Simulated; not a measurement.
# The self-interstitial Br_i (6-fold void) in SrBr2 (Pnma) at charge +1

Wanted: the geometry of Br_i (6-fold void) at charge +1 in SrBr2 (Pnma), and the states that it brings. We take a cell of 72 host atoms with 1 Br put in.

Program: an electronic-structure code. Level of theory: plane-wave PAW DFT, PBEsol; relaxation and single points of a defect supercell at fixed charge in a uniform background. Results are calculated unless marked as measured.

## 1. The structure

The cell holds 73 atoms: 24 Sr and 49 Br. Its edges and angles: a = 11.228 Å, b = 14.057 Å, c = 15.403 Å, α = 90.0°, β = 90.0°, γ = 90.0°. It derives from SrBr2 (space group Pnma). Nearest the centre at fractional (0.824, 0.750, 0.296): Br73 at 0.00 Å, Br54 at 2.90 Å, Br58 at 2.92 Å, Br34 at 2.92 Å, Sr52 at 2.94 Å, Sr28 at 2.94 Å, Br57 at 3.15 Å, Br35 at 3.32 Å. The cell carries charge +1.

Screening for the image-charge correction: ε∞ = (3.26, 3.26, 3.29), ε0 = (6.43, 6.55, 6.35), from a response run on this crystal (DFPT, PBEsol) at that run's own cell.

The cell's shortest repeat is 11.2 Å.

## 2. Geometry, PBEsol

Each atom starts 0.05 Å or so off its site in a random direction: a symmetric start keeps its symmetry, and would miss off-centre moves and Jahn–Teller distortions. Forces are taken at one point at (¼, ¼, ¼). The cell holds 1 electron fewer than the neutral one, with a uniform background that keeps it neutral on the whole.

A first try with fixed occupations did not converge (80 cycles in all, 3.2 min). This run has a Fermi–Dirac width of 0.01 eV.

qp1.relax_smeared/input.yaml reads:

```yaml
crystal:
  lattice:
    - [11.2283681, 0.0, 0.0]
    - [0.0, 14.05668842, 0.0]
    - [0.0, 0.0, 15.40337918]
  atoms:
    - { symbol: Sr, position: [0.83182333, 0.08333333, 0.06814248] }
    - { symbol: Sr, position: [0.16817667, 0.25, 0.43185752] }
    - { symbol: Sr, position: [0.33182333, 0.08333333, 0.18185752] }
    - { symbol: Sr, position: [0.66817667, 0.25, 0.31814248] }
    - { symbol: Br, position: [0.39045606, 0.25, 0.3088114] }
    - { symbol: Br, position: [0.60954394, 0.08333333, 0.1911886] }
    - { symbol: Br, position: [0.12491414, 0.08333333, 0.3099641] }
    - { symbol: Br, position: [0.10954394, 0.08333333, 0.0588114] }
    - { symbol: Br, position: [0.62491414, 0.08333333, 0.4400359] }
    - { symbol: Br, position: [0.87508586, 0.25, 0.1900359] }
    - { symbol: Br, position: [0.89045606, 0.25, 0.4411886] }
    - { symbol: Br, position: [0.37508586, 0.25, 0.0599641] }
    - { symbol: Sr, position: [0.83182333, 0.08333333, 0.56814248] }
    - { symbol: Sr, position: [0.16817667, 0.25, 0.93185752] }
    - { symbol: Sr, position: [0.33182333, 0.08333333, 0.68185752] }
    - { symbol: Sr, position: [0.66817667, 0.25, 0.81814248] }
    - { symbol: Br, position: [0.39045606, 0.25, 0.8088114] }
    - { symbol: Br, position: [0.60954394, 0.08333333, 0.6911886] }
    - { symbol: Br, position: [0.12491414, 0.08333333, 0.8099641] }
    - { symbol: Br, position: [0.10954394, 0.08333333, 0.5588114] }
    - { symbol: Br, position: [0.62491414, 0.08333333, 0.9400359] }
    - { symbol: Br, position: [0.87508586, 0.25, 0.6900359] }
    - { symbol: Br, position: [0.89045606, 0.25, 0.9411886] }
    - { symbol: Br, position: [0.37508586, 0.25, 0.5599641] }
    - { symbol: Sr, position: [0.83182333, 0.41666667, 0.06814248] }
    - { symbol: Sr, position: [0.16817667, 0.58333333, 0.43185752] }
    - { symbol: Sr, position: [0.33182333, 0.41666667, 0.18185752] }
    - { symbol: Sr, position: [0.66817667, 0.58333333, 0.31814248] }
    - { symbol: Br, position: [0.39045606, 0.58333333, 0.3088114] }
    - { symbol: Br, position: [0.60954394, 0.41666667, 0.1911886] }
    - { symbol: Br, position: [0.12491414, 0.41666667, 0.3099641] }
    - { symbol: Br, position: [0.10954394, 0.41666667, 0.0588114] }
    - { symbol: Br, position: [0.62491414, 0.41666667, 0.4400359] }
    - { symbol: Br, position: [0.87508586, 0.58333333, 0.1900359] }
    - { symbol: Br, position: [0.89045606, 0.58333333, 0.4411886] }
    - { symbol: Br, position: [0.37508586, 0.58333333, 0.0599641] }
    - { symbol: Sr, position: [0.83182333, 0.41666667, 0.56814248] }
    - { symbol: Sr, position: [0.16817667, 0.58333333, 0.93185752] }
    - { symbol: Sr, position: [0.33182333, 0.41666667, 0.68185752] }
    - { symbol: Sr, position: [0.66817667, 0.58333333, 0.81814248] }
    - { symbol: Br, position: [0.39045606, 0.58333333, 0.8088114] }
    - { symbol: Br, position: [0.60954394, 0.41666667, 0.6911886] }
    - { symbol: Br, position: [0.12491414, 0.41666667, 0.8099641] }
    - { symbol: Br, position: [0.10954394, 0.41666667, 0.5588114] }
    - { symbol: Br, position: [0.62491414, 0.41666667, 0.9400359] }
    - { symbol: Br, position: [0.87508586, 0.58333333, 0.6900359] }
    - { symbol: Br, position: [0.89045606, 0.58333333, 0.9411886] }
    - { symbol: Br, position: [0.37508586, 0.58333333, 0.5599641] }
    - { symbol: Sr, position: [0.83182333, 0.75, 0.06814248] }
    - { symbol: Sr, position: [0.16817667, 0.91666667, 0.43185752] }
    - { symbol: Sr, position: [0.33182333, 0.75, 0.18185752] }
    - { symbol: Sr, position: [0.66817667, 0.91666667, 0.31814248] }
    - { symbol: Br, position: [0.39045606, 0.91666667, 0.3088114] }
    - { symbol: Br, position: [0.60954394, 0.75, 0.1911886] }
    - { symbol: Br, position: [0.12491414, 0.75, 0.3099641] }
    - { symbol: Br, position: [0.10954394, 0.75, 0.0588114] }
    - { symbol: Br, position: [0.62491414, 0.75, 0.4400359] }
    - { symbol: Br, position: [0.87508586, 0.91666667, 0.1900359] }
    - { symbol: Br, position: [0.89045606, 0.91666667, 0.4411886] }
    - { symbol: Br, position: [0.37508586, 0.91666667, 0.0599641] }
    - { symbol: Sr, position: [0.83182333, 0.75, 0.56814248] }
    - { symbol: Sr, position: [0.16817667, 0.91666667, 0.93185752] }
    - { symbol: Sr, position: [0.33182333, 0.75, 0.68185752] }
    - { symbol: Sr, position: [0.66817667, 0.91666667, 0.81814248] }
    - { symbol: Br, position: [0.39045606, 0.91666667, 0.8088114] }
    - { symbol: Br, position: [0.60954394, 0.75, 0.6911886] }
    - { symbol: Br, position: [0.12491414, 0.75, 0.8099641] }
    - { symbol: Br, position: [0.10954394, 0.75, 0.5588114] }
    - { symbol: Br, position: [0.62491414, 0.75, 0.9400359] }
    - { symbol: Br, position: [0.87508586, 0.91666667, 0.6900359] }
    - { symbol: Br, position: [0.89045606, 0.91666667, 0.9411886] }
    - { symbol: Br, position: [0.37508586, 0.91666667, 0.5599641] }
    - { symbol: Br, position: [0.824038, 0.75, 0.29641] }
  host:
    repeats: [1, 3, 2]
    atoms:
      - { symbol: Sr, position: [0.83182333, 0.25, 0.13628497] }
      - { symbol: Sr, position: [0.16817667, 0.75, 0.86371503] }
      # ... 10 more atoms of the perfect host
total_charge: 1
basis:
  ecutwfc: 420
  xc_grid: 2
hamiltonian:
  xc: pbesol
  pseudopotentials: { kind: paw, paw: { folder: soft_1 }, xc_functional: pbe }
kpoints:
  mp_grid: { grid: [1, 1, 1], shift: [0.25, 0.25, 0.25] }
scf:
  occupations: { method: fermi_dirac, width: 0.01 }
  max_iter: 80
output:
  forces: true
  charged_corrections:
    epsilon: [3.26, 3.26, 3.29]
    static_epsilon: [6.43, 6.55, 6.35]
    defect_position: [0.824038, 0.75, 0.29641]
relax:
  f_tol: 0.02
  max_steps: 80
  random_displacement: { amplitude: 0.05, seed: 944 }
checkpoint:
  write: "../qp1.relax_smeared.run"
  compress: false
  write_wavefunctions: true
  write_every: 100000
```

On the command line:

```sh
$ dft run input.yaml --threads 8 --pin off --max-ram 15073MiB --backend cpu --events-out ev --progress --plain --runs-dir out
```

Numbers of over 12 decimals in the logs are rounded to 6 here.

Log:

```text
[... repeated set-up lines and file paths are left out, and long positions are rounded to six places ...]
Engine: dft, aarch64-unknown-linux-gnu
Pseudopotentials: kind: paw
Pseudopotential: Sr, paw, valence charge 10, recommended cutoff 420 eV (normal), soft_1/Sr.paw
Pseudopotential: Br, paw, valence charge 7, recommended cutoff 420 eV (normal), soft_1/Br.paw
Functional definition: PBEsol
  exchange = pbesol_x
  correlation = pbesol_c
Crystal: 73 atoms, lattice volume = 2431.172 Å³
Basis set: ecut = 420 eV, 47533 PW (Γ), exchange–correlation on 160×192×216 points (8 copies of the dense FFT grid, shifted against one another)
Bands: 364, of which v1, the nominal top of the filled ones, is band 291 counted from 1 (290 counted from 0)
Symmetry: 1 space group operations
k-points: 1
Non-local potential: Sr, projectors of the file, l = 0: 3, l = 1: 2, l = 2: 2
Non-local potential: Br, projectors of the file, l = 0: 2, l = 1: 2, l = 2: 2
PAW form: soft (Blöchl's): semilocal exchange-correlation on the pseudo side does not see the compensation charge
PAW frozen core: Sr, regenerated for the run's functional, and the local potential with it (the file was generated under x = pbe(κ = 0.804, μ = 0.219515), c = pbe(β = 0.066725))
PAW frozen core: Br, regenerated for the run's functional, and the local potential with it (the file was generated under x = pbe(κ = 0.804, μ = 0.219515), c = pbe(β = 0.066725))
PAW one-centre angular grid: Sr, 110 points (default); XC on 64 Gauss nodes
PAW one-centre angular grid: Br, 110 points (default); XC on 64 Gauss nodes
Initial density: superposition of atomic densities (chi_scale 0.1, normalization cell, long waves kept (reshape's long-wave potential 0.20 eV rms))
Initial wavefunctions: pseudopotential atomic-orbital guess
Functional: x = pbesol(κ = 0.804, μ = 0.123457), c = pbesol(β = 0.046)
SCF iter   1: F=—  HF=-218094.777770 eV  |F-HF|=—  |Δ(HF+E_count)|=         —  Δρ=4.01e-2  dr2=1.09e2  ethr=3.10e-3  ⟨swp⟩=12.0  Hψ=2306  notcnv=0  defer=49
preconditioner: auto → Resta (q_TF=auto, 2.150 Å⁻¹)  ε∞=6.1  [insulator: Δε(μ)=0.204 eV  Ē_g=5.743 eV  σ=0.010 eV  W_gap=1.00  n_scr=408 (ndim 8)  ℏωp=12.9 eV  f_vac=0.012  D(μ)=0.02/eV (n_scr^D=0)  ε∞_Penn≈6.1]
SCF iter   2: F=—  HF=-218065.745531 eV  |F-HF|=—  |Δ(HF+E_count)|=    2.90e1  Δρ=1.89e-2  dr2=2.60e1  ethr=3.10e-3  ⟨swp⟩=4.0  Hψ=747  notcnv=0  defer=61
SCF iter   3: F=—  HF=-218058.645110 eV  |F-HF|=—  |Δ(HF+E_count)|=    7.10e0  Δρ=1.34e-2  dr2=8.58e0  ethr=3.10e-3  ⟨swp⟩=4.0  Hψ=702  notcnv=0  defer=67
SCF iter   4: F=—  HF=-218057.002284 eV  |F-HF|=—  |Δ(HF+E_count)|=    1.64e0  Δρ=8.50e-3  dr2=3.57e0  ethr=1.47e-3  ⟨swp⟩=4.0  Hψ=508  notcnv=0  defer=67
SCF iter   5: F=—  HF=-218057.028287 eV  |F-HF|=—  |Δ(HF+E_count)|=   2.60e-2  Δρ=7.84e-3  dr2=2.50e0  ethr=6.13e-4  ⟨swp⟩=4.0  Hψ=702  notcnv=0  defer=67
SCF iter   6: F=—  HF=-218056.943363 eV  |F-HF|=—  |Δ(HF+E_count)|=   8.49e-2  Δρ=7.53e-3  dr2=2.52e0  ethr=4.29e-4  ⟨swp⟩=4.0  Hψ=508  notcnv=0  defer=67
SCF iter   7: F=—  HF=-218056.740410 eV  |F-HF|=—  |Δ(HF+E_count)|=   2.03e-1  Δρ=5.34e-3  dr2=1.23e0  ethr=4.29e-4  ⟨swp⟩=3.0  Hψ=425  notcnv=0  defer=67
SCF iter   8: F=—  HF=-218056.733678 eV  |F-HF|=—  |Δ(HF+E_count)|=   6.73e-3  Δρ=5.53e-3  dr2=1.54e0  ethr=2.12e-4  ⟨swp⟩=4.0  Hψ=500  notcnv=0  defer=67
SCF iter   9: F=—  HF=-218056.625874 eV  |F-HF|=—  |Δ(HF+E_count)|=   1.08e-1  Δρ=2.64e-3  dr2=2.87e-1  ethr=2.12e-4  ⟨swp⟩=4.0  Hψ=304  notcnv=0  defer=67
SCF iter  10: F=—  HF=-218056.652088 eV  |F-HF|=—  |Δ(HF+E_count)|=   2.62e-2  Δρ=4.52e-3  dr2=9.90e-1  ethr=4.94e-5  ⟨swp⟩=4.0  Hψ=629  notcnv=0  defer=67  recentre
SCF iter  11: F=—  HF=-218056.619638 eV  |F-HF|=—  |Δ(HF+E_count)|=   3.24e-2  Δρ=1.57e-3  dr2=1.01e-1  ethr=4.94e-5  ⟨swp⟩=4.0  Hψ=449  notcnv=0  defer=67
SCF iter  12: F=—  HF=-218056.622235 eV  |F-HF|=—  |Δ(HF+E_count)|=   2.60e-3  Δρ=1.83e-3  dr2=1.57e-1  ethr=1.73e-5  ⟨swp⟩=4.0  Hψ=307  notcnv=0  defer=67
SCF iter  13: F=—  HF=-218056.619553 eV  |F-HF|=—  |Δ(HF+E_count)|=   2.68e-3  Δρ=1.23e-3  dr2=6.64e-2  ethr=1.73e-5  ⟨swp⟩=4.0  Hψ=310  notcnv=0  defer=67
SCF iter  14: F=—  HF=-218056.619442 eV  |F-HF|=—  |Δ(HF+E_count)|=   1.11e-4  Δρ=1.18e-3  dr2=6.34e-2  ethr=1.14e-5  ⟨swp⟩=2.0  Hψ=298  notcnv=0  defer=67
SCF iter  15: F=—  HF=-218056.617796 eV  |F-HF|=—  |Δ(HF+E_count)|=   1.65e-3  Δρ=5.45e-4  dr2=1.32e-2  ethr=1.09e-5  ⟨swp⟩=1.0  Hψ=297  notcnv=0  defer=67
SCF iter  16: F=—  HF=-218056.617627 eV  |F-HF|=—  |Δ(HF+E_count)|=   1.69e-4  Δρ=3.49e-4  dr2=5.39e-3  ethr=2.27e-6  ⟨swp⟩=1.0  Hψ=297  notcnv=0  defer=67
SCF iter  17: F=—  HF=-218056.617893 eV  |F-HF|=—  |Δ(HF+E_count)|=   2.66e-4  Δρ=1.15e-4  dr2=5.94e-4  ethr=9.27e-7  ⟨swp⟩=1.0  Hψ=364  notcnv=0  defer=67
SCF iter  18: F=—  HF=-218056.617901 eV  |F-HF|=—  |Δ(HF+E_count)|=   7.90e-6  Δρ=9.12e-5  dr2=3.61e-4  ethr=1.02e-7  ⟨swp⟩=1.0  Hψ=297  notcnv=0  defer=67
SCF iter  19: F=—  HF=-218056.617890 eV  |F-HF|=—  |Δ(HF+E_count)|=   1.07e-5  Δρ=3.89e-5  dr2=7.31e-5  ethr=6.21e-8  ⟨swp⟩=1.0  Hψ=297  notcnv=0  defer=67
SCF iter  20: F=—  HF=-218056.617889 eV  |F-HF|=—  |Δ(HF+E_count)|=   1.56e-6  Δρ=2.45e-5  dr2=3.01e-5  ethr=1.26e-8  ⟨swp⟩=1.0  Hψ=297  notcnv=0  defer=67
SCF iter  21: F=-218056.617888 eV  HF=-218056.617888 eV  |F-HF|=3.94e-7  |Δ(HF+E_count)|=   6.74e-7  Δρ=4.94e-6  dr2=7.82e-7  ethr=1.72e-9  ⟨swp⟩=2.0  Hψ=957  notcnv=0
SCF 1 converged in 21 iterations: F = -218056.617888 eV  dr2 = 7.82e-7
  greatest PAW one-centre occupation: 0.986 electrons in one spin orbital (limit 2), on the Sr atom at site 3 (counted from 0), in its partial waves of l = 0
relax step   1: F+E_penalty+E_count = -218056.61788775 eV  Δ(F+E_penalty+E_count) = +0.000e0 eV  max|allowed force component| = 1.289e0 eV/Å  Δτ_max = 0.0000 Å  (21 SCF iters, dr2 threshold 1.00e-5 eV, accepted)
[... the SCF cycles and remarks between the steps are left out from here to the last step ...]
relax step   2: F+E_penalty+E_count = -218057.30916430 eV  Δ(F+E_penalty+E_count) = -6.913e-1 eV  max|allowed force component| = 4.170e-1 eV/Å  Δτ_max = 0.1929 Å  (12 SCF iters, dr2 threshold 1.00e-4 eV, accepted)
relax step   3: F+E_penalty+E_count = -218057.41154901 eV  Δ(F+E_penalty+E_count) = -1.024e-1 eV  max|allowed force component| = 2.660e-1 eV/Å  Δτ_max = 0.1326 Å  (12 SCF iters, dr2 threshold 1.09e-5 eV, accepted)
relax step   4: F+E_penalty+E_count = -218057.52250332 eV  Δ(F+E_penalty+E_count) = -1.110e-1 eV  max|allowed force component| = 3.327e-1 eV/Å  Δτ_max = 0.1940 Å  (14 SCF iters, dr2 threshold 7.40e-6 eV, accepted)
relax step   5: F+E_penalty+E_count = -218057.67083686 eV  Δ(F+E_penalty+E_count) = -1.483e-1 eV  max|allowed force component| = 3.227e-1 eV/Å  Δτ_max = 0.1951 Å  (7 SCF iters, dr2 threshold 4.50e-5 eV, accepted)
relax step   6: F+E_penalty+E_count = -218057.78740408 eV  Δ(F+E_penalty+E_count) = -1.166e-1 eV  max|allowed force component| = 4.347e-1 eV/Å  Δτ_max = 0.1949 Å  (6 SCF iters, dr2 threshold 9.79e-5 eV, accepted)
relax step   7: F+E_penalty+E_count = -218057.90843572 eV  Δ(F+E_penalty+E_count) = -1.210e-1 eV  max|allowed force component| = 1.545e-1 eV/Å  Δτ_max = 0.2000 Å  (6 SCF iters, dr2 threshold 1.00e-4 eV, accepted)
relax step   8: F+E_penalty+E_count = -218057.98618417 eV  Δ(F+E_penalty+E_count) = -7.775e-2 eV  max|allowed force component| = 2.360e-1 eV/Å  Δτ_max = 0.1955 Å  (7 SCF iters, dr2 threshold 3.02e-6 eV, accepted)
relax step   9: F+E_penalty+E_count = -218057.96979364 eV  Δ(F+E_penalty+E_count) = +1.639e-2 eV  max|allowed force component| = 7.941e-1 eV/Å  Δτ_max = 0.1943 Å  (7 SCF iters, dr2 threshold 7.04e-6 eV, rejected (line search))
relax step  10: F+E_penalty+E_count = -218058.05378937 eV  Δ(F+E_penalty+E_count) = -6.761e-2 eV  max|allowed force component| = 2.812e-1 eV/Å  Δτ_max = 0.0944 Å  (8 SCF iters, accepted)
relax step  11: F+E_penalty+E_count = -218058.10376180 eV  Δ(F+E_penalty+E_count) = -4.997e-2 eV  max|allowed force component| = 9.856e-2 eV/Å  Δτ_max = 0.0958 Å  (5 SCF iters, dr2 threshold 7.91e-5 eV, accepted)
relax step  12: F+E_penalty+E_count = -218058.14212222 eV  Δ(F+E_penalty+E_count) = -3.836e-2 eV  max|allowed force component| = 6.746e-2 eV/Å  Δτ_max = 0.1500 Å  (7 SCF iters, dr2 threshold 1.19e-6 eV, accepted)
relax step  13: F+E_penalty+E_count = -218058.14862575 eV  Δ(F+E_penalty+E_count) = -6.504e-3 eV  max|allowed force component| = 1.360e-1 eV/Å  Δτ_max = 0.1487 Å  (7 SCF iters, dr2 threshold 5.59e-7 eV, accepted)
relax step  14: F+E_penalty+E_count = -218058.15241811 eV  Δ(F+E_penalty+E_count) = -3.792e-3 eV  max|allowed force component| = 2.321e-2 eV/Å  Δτ_max = 0.0287 Å  (5 SCF iters, dr2 threshold 8.66e-6 eV, accepted)
relax step  15: F+E_penalty+E_count = -218058.15302627 eV  Δ(F+E_penalty+E_count) = -6.082e-4 eV  max|allowed force component| = 2.664e-2 eV/Å  Δτ_max = 0.0110 Å  (6 SCF iters, accepted)
SCF iter   1: F=—  HF=-218058.153075 eV  |F-HF|=—  |Δ(HF+E_count)|=         —  Δρ=1.27e-4  dr2=7.89e-4  ethr=9.95e-7  ⟨swp⟩=5.0  Hψ=871  notcnv=0  defer=67
SCF iter   2: F=—  HF=-218058.152990 eV  |F-HF|=—  |Δ(HF+E_count)|=   8.50e-5  Δρ=5.45e-5  dr2=7.52e-5  ethr=1.36e-7  ⟨swp⟩=2.0  Hψ=613  notcnv=0  defer=67
SCF iter   3: F=—  HF=-218058.153239 eV  |F-HF|=—  |Δ(HF+E_count)|=   2.49e-4  Δρ=2.40e-5  dr2=1.37e-5  ethr=1.29e-8  ⟨swp⟩=2.0  Hψ=523  notcnv=0  defer=67
SCF iter   4: F=—  HF=-218058.153237 eV  |F-HF|=—  |Δ(HF+E_count)|=   2.11e-6  Δρ=6.17e-6  dr2=8.38e-7  ethr=2.36e-9  ⟨swp⟩=2.0  Hψ=564  notcnv=0  defer=67
SCF iter   5: F=-218058.153237 eV  HF=-218058.153237 eV  |F-HF|=3.23e-8  |Δ(HF+E_count)|=   2.15e-7  Δρ=1.11e-6  dr2=4.06e-8  ethr=1.72e-11  ⟨swp⟩=5.0  Hψ=1508  notcnv=0
SCF 16 converged in 5 iterations: F = -218058.153237 eV  dr2 = 4.06e-8
relax step  16: F+E_penalty+E_count = -218058.15323732 eV  Δ(F+E_penalty+E_count) = -2.110e-4 eV  max|allowed force component| = 1.106e-2 eV/Å  Δτ_max = 0.0059 Å  (5 SCF iters, accepted)
NSCF: frozen V_eff on 1 k-points
the band table was solved once a step of the walk had ended and its energy, with any forces and stress, was formed, with the checks that follow a solve (1756 applications of the Hamiltonian). They found nothing against the state; [...]
SCF converged after 5 iterations
Free energy (F): -218058.153237 eV
Harris-Foulkes:  -218058.153237 eV  (|F-HF|=3.23e-8)
Internal energy: -218058.153237 eV  (E = F + TS)
E sigma→0 (E₀):  -218058.153237 eV
Fermi energy:    3.710881 eV
--- Per-component energies (eV) ---
  E_band       = -3686.928149
  E_kinetic    = 12059.812114
  E_local      = -28705.875863  (includes V_loc(G=0)·N_el)
  E_nonlocal   = 8165.935329
  E_hartree    = 7596.361182
  E_xc         = -13741.165681
  E_vxc        = -9097.951590  (∫ρ·V_xc dr)
  E_paw        = -174541.887805  (= ΣΔE_a)
  E_vpaw       = -1301.570852  (= ΣTr[D̂ρ^β])
  E_aug_tail   = -0.000404  (compensation charges beyond the density's cutoff)
  E_ewald      = -28899.077736
  E_core_change = 7.745625  (= ΣΔE_core)
  E_smearing   = -0.000000  (= −TS)
  E_closure    = 0.000000  (closes the sum)
  E_deformation_potential = 10.900556  (in the stress; not in F)
  Σ components = -218058.153237   (vs F -218058.153237, Δ=0.00e0)
--- Forces (eV/Å), atoms counted from 1 ---
  atom   1  Sr     0.00069438    -0.00130752    -0.00090961
  atom   2  Sr    -0.00043051     0.00012877     0.00186472
  [... 25 atoms left out ...]
  atom  28  Sr    -0.00057098     0.00222646     0.00160119
  [... 5 atoms left out ...]
  atom  34  Br     0.00192468     0.00036234     0.00076229
  atom  35  Br     0.00059225     0.00139065    -0.00192818
  [... 16 atoms left out ...]
  atom  52  Sr     0.00006656    -0.00223507     0.00121770
  [... 1 atom left out ...]
  atom  54  Br     0.00221696     0.00000236     0.00091008
  atom  55  Br     0.01106584    -0.00047727    -0.00507065
  [... 1 atom left out ...]
  atom  57  Br     0.00039422    -0.00055533     0.00061073
  atom  58  Br     0.00164940    -0.00043690     0.00098137
  atom  59  Br     0.00034075    -0.00291307    -0.00267071
  [... 13 atoms left out ...]
  atom  73  Br    -0.00964380     0.00252838     0.00308744
  max |Σ_I F_I| component: 9.24e-5 eV/Å
--- Charged-cell corrections in eV (Makov–Payne, q = +1.000 e, ε = [6.430, 6.550, 6.350]) ---
  F (periodic)     = -218058.153237  (uncorrected; the corrections below are reported, never added to it)
  E_corr1          = +0.229233  (monopole, q²α_M/2ε̄L, of the cell on which ε is isotropic)
  F Makov-Payne    = -218057.924004  (F + E_corr1; no measured alignment; for a localised charge, not one spread in a band: unchecked)
  no potential alignment in this run, which stands beside a crystal: run the host's input off dft write-host-input, and read the two finished runs by dft place-levels (neither reads a slab, a wire or a sheet, whose cell leaves a vacuum)
--- Band table (eV) ---
  k-point 0: bands = ["-30.4985", "-30.4479", "-30.4473", "-30.3812", [... 356 left out ...] "9.6377", "9.6493", "9.6562", "9.6831"]
--- Relaxed structure (16 steps of the walk, 15 accepted, 0 SCFs on fresh bases) ---
  F+E_penalty+E_count = -218058.15323732 eV   max|allowed force component| = 1.106e-2 eV/Å
  atoms:
    - { symbol: Sr, position: [0.831697, 0.086602, 0.064898] }
    - { symbol: Sr, position: [0.169511, 0.249909, 0.433711] }
    [... 25 atoms left out ...]
    - { symbol: Sr, position: [0.673388, 0.570710, 0.312732] }
    [... 5 atoms left out ...]
    - { symbol: Br, position: [0.877179, 0.577107, 0.184523] }
    - { symbol: Br, position: [0.892543, 0.555545, 0.450641] }
    [... 16 atoms left out ...]
    - { symbol: Sr, position: [0.673371, 0.929177, 0.312711] }
    [... 1 atom left out ...]
    - { symbol: Br, position: [0.619133, 0.749946, 0.192062] }
    - { symbol: Br, position: [0.066688, 0.749911, 0.306942] }
    [... 1 atom left out ...]
    - { symbol: Br, position: [0.645043, 0.749962, 0.432080] }
    - { symbol: Br, position: [0.877201, 0.922789, 0.184522] }
    - { symbol: Br, position: [0.892534, 0.944321, 0.450647] }
    [... 13 atoms left out ...]
    - { symbol: Br, position: [0.854061, 0.749919, 0.352351] }
```

It took 14 min on 8 threads of Arm Neoverse N1, shared host; peak memory 4.5 GiB.

(Part 1 of 2 ends here.)

[Logs are printed without paths, hosts, clocks, repeated set-up lines and the standing remarks that a program may print on its own settings, such as how far it seeks lower states.]

[Hosts, paths, dates, database ids (printed as entryN), source tags and the programs' standing remarks are cut or masked in the printed files.]

[A defect's name tells the site on which it was built; relaxed atoms can leave that site.]

[For some hosts the program warned that the k-mesh of the response run may be too coarse for force constants and the static dielectric constant; such warnings are not shown here.]
